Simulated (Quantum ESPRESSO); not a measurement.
# CdI2: optical spectrum from first principles, part 2 of 3

Aim: the dielectric function of CdI2, and the optical constants that follow from it. The cell comes from an older database entry, whose edges can differ from later determinations, mostly by under a per cent.

Quantum ESPRESSO 7.5; DFT, PBE, plane waves with norm-conserving potentials (PseudoDojo), scalar-relativistic, independent-particle optical response without local fields and without the non-local commutator.

So far. Step 2 (Ground state): There is a gap, 2.40 eV on this mesh (points off the mesh can give less), so no carriers' term is needed.

## (3) Ground state with the final occupations

Level of this step: DFT, PBE, plane waves with norm-conserving potentials (PseudoDojo), scalar-relativistic, ground state (Quantum ESPRESSO).

With the gap or the metal settled, the ground state is repeated with the fitting occupations, and the later steps take its density.

File scf.in:

```
&control
  calculation = 'scf'
  prefix = 'x'
  outdir = './tmp'
  pseudo_dir = './'
  verbosity = 'high'
/
&system
  ibrav = 0
  nat = 3
  ntyp = 2
  ecutwfc = 90
  occupations = 'fixed'
/
&electrons
  conv_thr = 1e-09
  electron_maxstep = 100
/
ATOMIC_SPECIES
  I 1.0 I.upf
  Cd 1.0 Cd.upf
CELL_PARAMETERS angstrom
  4.244000000022 0.000000000000 0.000000000000
  -2.122000000011 3.675411813681 0.000000000000
  0.000000000000 0.000000000000 6.859000000000
ATOMIC_POSITIONS crystal
  I 0.666666666667 0.333333333333 0.750800000000
  I 0.333333333333 0.666666666667 0.249200000000
  Cd 0.000000000000 0.000000000000 0.000000000000
K_POINTS automatic
  6 6 4 0 0 0
```

Command:

```
$ mpirun -n 4 pw.x -nk 4 -in scf.in
```

The program printed:

```text
[banner, memory and clock lines left out]

     using ibrav=0 with symmetry is DISCOURAGED, use correct ibrav instead

     G-vector sticks info

     bravais-lattice index     =            0
     lattice parameter (alat)  =       8.0200  a.u.
     unit-cell volume          =     722.0026 (a.u.)^3
     number of atoms/cell      =            3
     number of atomic types    =            2
     number of electrons       =        34.00
     number of Kohn-Sham states=           17
     kinetic-energy cutoff     =      90.0000  Ry
     charge density cutoff     =     360.0000  Ry
     scf convergence threshold =      1.0E-09
     mixing beta               =       0.7000
     number of iterations used =            8  plain     mixing
     Exchange-correlation= PBE
                           (   1   4   3   4   0   0   0)

     celldm(1)=   8.019998  celldm(2)=   0.000000  celldm(3)=   0.000000
     celldm(4)=   0.000000  celldm(5)=   0.000000  celldm(6)=   0.000000

     crystal axes: (cart. coord. in units of alat)
               a(1) = (   1.000000   0.000000   0.000000 )
               a(2) = (  -0.500000   0.866025   0.000000 )
               a(3) = (   0.000000   0.000000   1.616164 )

     reciprocal axes: (cart. coord. in units 2 pi/alat)
               b(1) = (  1.000000  0.577350 -0.000000 )
               b(2) = (  0.000000  1.154701  0.000000 )
               b(3) = (  0.000000 -0.000000  0.618749 )

     ./I.upf
     Pseudo is Norm-conserving + core correction, Zval =  7.0
     Generated using ONCVPSP code by D. R. Hamann
     Using radial grid of 1196 points,  6 beta functions with:
                l(1) =   0
                l(2) =   0
                l(3) =   1
                l(4) =   1
                l(5) =   2
                l(6) =   2

     ./Cd.upf
     Pseudo is Norm-conserving + core correction, Zval = 20.0
     Generated using ONCVPSP code by D. R. Hamann
     Using radial grid of 1368 points,  6 beta functions with:
                l(1) =   0
                l(2) =   0
                l(3) =   1
                l(4) =   1
                l(5) =   2
                l(6) =   2

     atomic species   valence    mass     pseudopotential
     I                 7.00     1.00000     I ( 1.00)
     Cd               20.00     1.00000     Cd( 1.00)

     12 Sym. Ops., with inversion, found

                                    s                        frac. trans.

     [... symmetry matrices left out ...]
   Cartesian axes

     site n.     atom                  positions (alat units)
         1        I      tau(   1) = (   0.5000000   0.2886751   1.2134159  )
         2        I      tau(   2) = (  -0.0000000   0.5773503   0.4027481  )
         3        Cd     tau(   3) = (   0.0000000   0.0000000   0.0000000  )

   Crystallographic axes

     site n.     atom                  positions (cryst. coord.)
         1        I      tau(   1) = (  0.6666667  0.3333333  0.7508000  )
         2        I      tau(   2) = (  0.3333333  0.6666667  0.2492000  )
         3        Cd     tau(   3) = (  0.0000000  0.0000000  0.0000000  )

     number of k points=    24
                       cart. coord. in units 2pi/alat
        k(    1) = (   0.0000000   0.0000000   0.0000000), wk =   0.0138889
        k(    2) = (   0.0000000   0.0000000   0.1546873), wk =   0.0277778
        k(    3) = (   0.0000000   0.0000000  -0.3093745), wk =   0.0138889
        k(    4) = (   0.0000000   0.1924501   0.0000000), wk =   0.0833333
        k(    5) = (   0.0000000   0.1924501   0.1546873), wk =   0.0833333
        k(    6) = (   0.0000000   0.1924501  -0.3093745), wk =   0.0833333
        k(    7) = (   0.0000000   0.3849002   0.0000000), wk =   0.0833333
        k(    8) = (   0.0000000   0.3849002   0.1546873), wk =   0.0833333
        k(    9) = (   0.0000000   0.3849002  -0.3093745), wk =   0.0833333
        k(   10) = (   0.0000000  -0.5773503   0.0000000), wk =   0.0416667
        k(   11) = (   0.0000000  -0.5773503   0.1546873), wk =   0.0833333
        k(   12) = (   0.0000000  -0.5773503  -0.3093745), wk =   0.0416667
        k(   13) = (   0.1666667   0.2886751   0.0000000), wk =   0.0833333
        k(   14) = (   0.1666667   0.2886751   0.1546873), wk =   0.1666667
        k(   15) = (   0.1666667   0.2886751  -0.3093745), wk =   0.0833333
        k(   16) = (   0.1666667   0.4811252   0.0000000), wk =   0.1666667
[...]
cryst. coord.
[...]
k(   17) = (   0.1666667   0.3333333   0.2500000), wk =   0.1666667
        k(   18) = (   0.1666667   0.3333333  -0.5000000), wk =   0.1666667
        k(   19) = (   0.3333333   0.3333333   0.0000000), wk =   0.0277778
        k(   20) = (   0.3333333   0.3333333   0.2500000), wk =   0.0555556
        k(   21) = (   0.3333333   0.3333333  -0.5000000), wk =   0.0277778
        k(   22) = (   0.0000000   0.1666667  -0.2500000), wk =   0.0833333
        k(   23) = (   0.0000000   0.3333333  -0.2500000), wk =   0.0833333
        k(   24) = (  -0.1666667   0.5000000  -0.2500000), wk =   0.1666667

     Dense  grid:    83167 G-vectors     FFT dimensions: (  50,  50,  80)

     Initial potential from superposition of free atoms

     starting charge      33.9996, renormalised to      34.0000
     Starting wfcs are   18 randomized atomic wfcs

     Self-consistent Calculation

     iteration #  1     ecut=    90.00 Ry     beta= 0.70
     Davidson diagonalization with overlap

            93 MiB given to the printing process from OS
            69 MiB allocation reported by mallinfo(arena+hblkhd)
------------------
     ethr =  1.00E-02,  avg # of iterations =  1.9

     Threshold (ethr) on eigenvalues was too large:
     Diagonalizing with lowered threshold

     Davidson diagonalization with overlap

           105 MiB given to the printing process from OS
            76 MiB allocation reported by mallinfo(arena+hblkhd)
------------------
     ethr =  2.97E-04,  avg # of iterations =  2.3

     total energy              =    -402.49555387 Ry
     estimated scf accuracy    <       0.09095807 Ry

     iteration #  2     ecut=    90.00 Ry     beta= 0.70
     Davidson diagonalization with overlap

           123 MiB given to the printing process from OS
            99 MiB allocation reported by mallinfo(arena+hblkhd)
------------------
     ethr =  2.68E-04,  avg # of iterations =  3.7

     total energy              =    -402.51688784 Ry
     estimated scf accuracy    <       0.12423097 Ry

     iteration #  3     ecut=    90.00 Ry     beta= 0.70
     Davidson diagonalization with overlap

           127 MiB given to the printing process from OS
           101 MiB allocation reported by mallinfo(arena+hblkhd)
------------------
     ethr =  2.68E-04,  avg # of iterations =  2.0

     total energy              =    -402.54063436 Ry
     estimated scf accuracy    <       0.00154870 Ry

     iteration #  4     ecut=    90.00 Ry     beta= 0.70
     Davidson diagonalization with overlap

           129 MiB given to the printing process from OS
           104 MiB allocation reported by mallinfo(arena+hblkhd)
------------------
     ethr =  4.55E-06,  avg # of iterations =  4.8

     total energy              =    -402.54154691 Ry
     estimated scf accuracy    <       0.00022027 Ry

     iteration #  5     ecut=    90.00 Ry     beta= 0.70
     Davidson diagonalization with overlap

           132 MiB given to the printing process from OS
           106 MiB allocation reported by mallinfo(arena+hblkhd)
------------------
     ethr =  6.48E-07,  avg # of iterations =  2.0

     total energy              =    -402.54158169 Ry
     estimated scf accuracy    <       0.00003045 Ry

     iteration #  6     ecut=    90.00 Ry     beta= 0.70
     Davidson diagonalization with overlap

           135 MiB given to the printing process from OS
           109 MiB allocation reported by mallinfo(arena+hblkhd)
------------------
     ethr =  8.96E-08,  avg # of iterations =  2.4

     total energy              =    -402.54158369 Ry
     estimated scf accuracy    <       0.00000339 Ry

     iteration #  7     ecut=    90.00 Ry     beta= 0.70
     Davidson diagonalization with overlap

           137 MiB given to the printing process from OS
           111 MiB allocation reported by mallinfo(arena+hblkhd)
------------------
     ethr =  9.97E-09,  avg # of iterations =  4.5

     total energy              =    -402.54158500 Ry
     estimated scf accuracy    <       0.00000050 Ry

     iteration #  8     ecut=    90.00 Ry     beta= 0.70
     Davidson diagonalization with overlap

           140 MiB given to the printing process from OS
           114 MiB allocation reported by mallinfo(arena+hblkhd)
------------------
     ethr =  1.46E-09,  avg # of iterations =  2.1

     total energy              =    -402.54158509 Ry
     estimated scf accuracy    <          6.6E-09 Ry

     iteration #  9     ecut=    90.00 Ry     beta= 0.70
     Davidson diagonalization with overlap

           142 MiB given to the printing process from OS
           116 MiB allocation reported by mallinfo(arena+hblkhd)
------------------
     ethr =  1.96E-11,  avg # of iterations =  5.5

     End of self-consistent calculation

          k = 0.0000 0.0000 0.0000 ( 10347 PWs)   bands (ev):

   -96.7815 -57.8465 -57.8465 -57.8419  -7.3789  -6.6685  -2.8424  -2.8424
    -2.7256  -2.6416  -2.6416   1.0044   4.4355   4.4355   4.5896   4.5896
     4.6132

     occupation numbers
     1.0000   1.0000   1.0000   1.0000   1.0000   1.0000   1.0000   1.0000
     1.0000   1.0000   1.0000   1.0000   1.0000   1.0000   1.0000   1.0000
     1.0000

          k = 0.0000 0.0000 0.1547 ( 10365 PWs)   bands (ev):

   -96.7815 -57.8465 -57.8465 -57.8419  -7.3102  -6.7623  -2.8422  -2.8422
    -2.7201  -2.6416  -2.6416   1.3005   3.9045   4.3595   4.3595   4.6774
     4.6774

     occupation numbers
     1.0000   1.0000   1.0000   1.0000   1.0000   1.0000   1.0000   1.0000
     1.0000   1.0000   1.0000   1.0000   1.0000   1.0000   1.0000   1.0000
     1.0000

          k = 0.0000 0.0000-0.3094 ( 10420 PWs)   bands (ev):

   -96.7816 -57.8466 -57.8466 -57.8419  -7.2065  -6.8906  -2.8421  -2.8421
    -2.7147  -2.6417  -2.6417   1.7595   3.1551   4.3127   4.3127   4.7361
     4.7361

     occupation numbers
     1.0000   1.0000   1.0000   1.0000   1.0000   1.0000   1.0000   1.0000
     1.0000   1.0000   1.0000   1.0000   1.0000   1.0000   1.0000   1.0000
     1.0000

     [... further k points left out ...]

     highest occupied level (ev):     4.7378

!    total energy              =    -402.54158510 Ry
     estimated scf accuracy    <          7.6E-10 Ry

     The total energy is the sum of the following terms:
     one-electron contribution =    -331.81941255 Ry
     hartree contribution      =     172.94497244 Ry
     xc contribution           =     -64.39371032 Ry
     ewald contribution        =    -179.27343466 Ry

     convergence has been achieved in   9 iterations

     XML data file, charge density, pseudopotentials, collected wavefunctions

                                        0.00s GPU  (     253 calls)
```

Run time: 16 s. Hardware: 4 MPI ranks of Arm Neoverse V2, shared host; peak memory 0.14 GiB.

## (4) Bands on the whole mesh, 9×9×5

At the fixed density, many empty bands are solved on the mesh of the response, since the spectrum sums over them.

This step: DFT, PBE, plane waves with norm-conserving potentials (PseudoDojo), scalar-relativistic, bands at fixed density (Quantum ESPRESSO 7.5).

nscf.in, as its differences from scf.in of step 3:

```diff
@@ -1,3 +1,3 @@
 &control
-  calculation = 'scf'
+  calculation = 'nscf'
   prefix = 'x'
@@ -5,3 +5,2 @@
   pseudo_dir = './'
-  verbosity = 'high'
 /
@@ -13,2 +12,5 @@
   occupations = 'fixed'
+  nbnd = 57
+  nosym = .true.
+  noinv = .true.
 /
@@ -17,2 +19,3 @@
   electron_maxstep = 100
+  diago_full_acc = .true.
 /
@@ -30,2 +33,2 @@
 K_POINTS automatic
-  6 6 4 0 0 0
+  9 9 5 0 0 0
```

Command:

```
$ mpirun -n 4 pw.x -nk 4 -in nscf.in
```

The program printed:

```text
[banner, memory and clock lines left out]

     Atomic positions and unit cell read from directory:

     G-vector sticks info

     bravais-lattice index     =            0
     lattice parameter (alat)  =       8.0200  a.u.
     unit-cell volume          =     722.0026 (a.u.)^3
     number of atoms/cell      =            3
     number of atomic types    =            2
     number of electrons       =        34.00
     number of Kohn-Sham states=           57
     kinetic-energy cutoff     =      90.0000  Ry
     charge density cutoff     =     360.0000  Ry
     Exchange-correlation= PBE
                           (   1   4   3   4   0   0   0)

     celldm(1)=   8.019998  celldm(2)=   0.000000  celldm(3)=   0.000000
     celldm(4)=   0.000000  celldm(5)=   0.000000  celldm(6)=   0.000000

     crystal axes: (cart. coord. in units of alat)
               a(1) = (   1.000000   0.000000   0.000000 )
               a(2) = (  -0.500000   0.866025   0.000000 )
               a(3) = (   0.000000   0.000000   1.616164 )

     reciprocal axes: (cart. coord. in units 2 pi/alat)
               b(1) = (  1.000000  0.577350 -0.000000 )
               b(2) = (  0.000000  1.154701  0.000000 )
               b(3) = (  0.000000 -0.000000  0.618749 )

     ./I.upf
     Pseudo is Norm-conserving + core correction, Zval =  7.0
     Generated using ONCVPSP code by D. R. Hamann
     Using radial grid of 1196 points,  6 beta functions with:
                l(1) =   0
                l(2) =   0
                l(3) =   1
                l(4) =   1
                l(5) =   2
                l(6) =   2

     ./Cd.upf
     Pseudo is Norm-conserving + core correction, Zval = 20.0
     Generated using ONCVPSP code by D. R. Hamann
     Using radial grid of 1368 points,  6 beta functions with:
                l(1) =   0
                l(2) =   0
                l(3) =   1
                l(4) =   1
                l(5) =   2
                l(6) =   2

     atomic species   valence    mass     pseudopotential
     I                 7.00     1.00000     I ( 1.00)
     Cd               20.00     1.00000     Cd( 1.00)

     No symmetry found

   Cartesian axes

     site n.     atom                  positions (alat units)
         1        I      tau(   1) = (   0.5000000   0.2886751   1.2134159  )
         2        I      tau(   2) = (  -0.0000000   0.5773503   0.4027481  )
         3        Cd     tau(   3) = (   0.0000000   0.0000000   0.0000000  )

     number of k points=   405

     Number of k-points >= 100: set verbosity='high' to print them.

     Dense  grid:    83167 G-vectors     FFT dimensions: (  50,  50,  80)

     The potential is recalculated from file :

     Starting wfcs are   18 randomized atomic wfcs +   39 random wfcs

     Band Structure Calculation
     Davidson diagonalization with overlap
     c_bands:  1 eigenvalues not converged

     ethr =  2.94E-12,  avg # of iterations = 55.4

     End of band structure calculation

     Number of k-points >= 100: set verbosity='high' to print the bands.

     highest occupied, lowest unoccupied level (ev):     4.7557    7.1189

     XML data file, pseudopotentials, collected wavefunctions

                                        0.00s GPU  (    6345 calls)

[... left out ...]
overlap
     c_bands:  1 eigenvalues not converged

     ethr =  2.94E-12,  avg # of iterations = 55.4

     End of band structure calculation

     Number of k-points >= 100: set verbosity='high' to print the bands.

     highest occupied, lowest unoccupied level (ev):     4.7557    7.1189

     XML data file, pseudopotentials, collected wavefunctions

                                        0.00s GPU  (    6345 calls)
```

The job ended after 16 min (4 MPI ranks; peak memory 0.12 GiB; 65 min of CPU time).

(Continued in part 3 of 3.)

[Machine, clock, banner and «Message from routine» lines are left out of the logs.]

[Logs are printed without paths, hosts, clocks, repeated set-up lines and the standing remarks that a program may print on its own settings, such as how far it seeks lower states.]

[Hosts, paths, dates, database ids (printed as entryN), source tags and the programs' standing remarks are cut or masked in the printed files.]
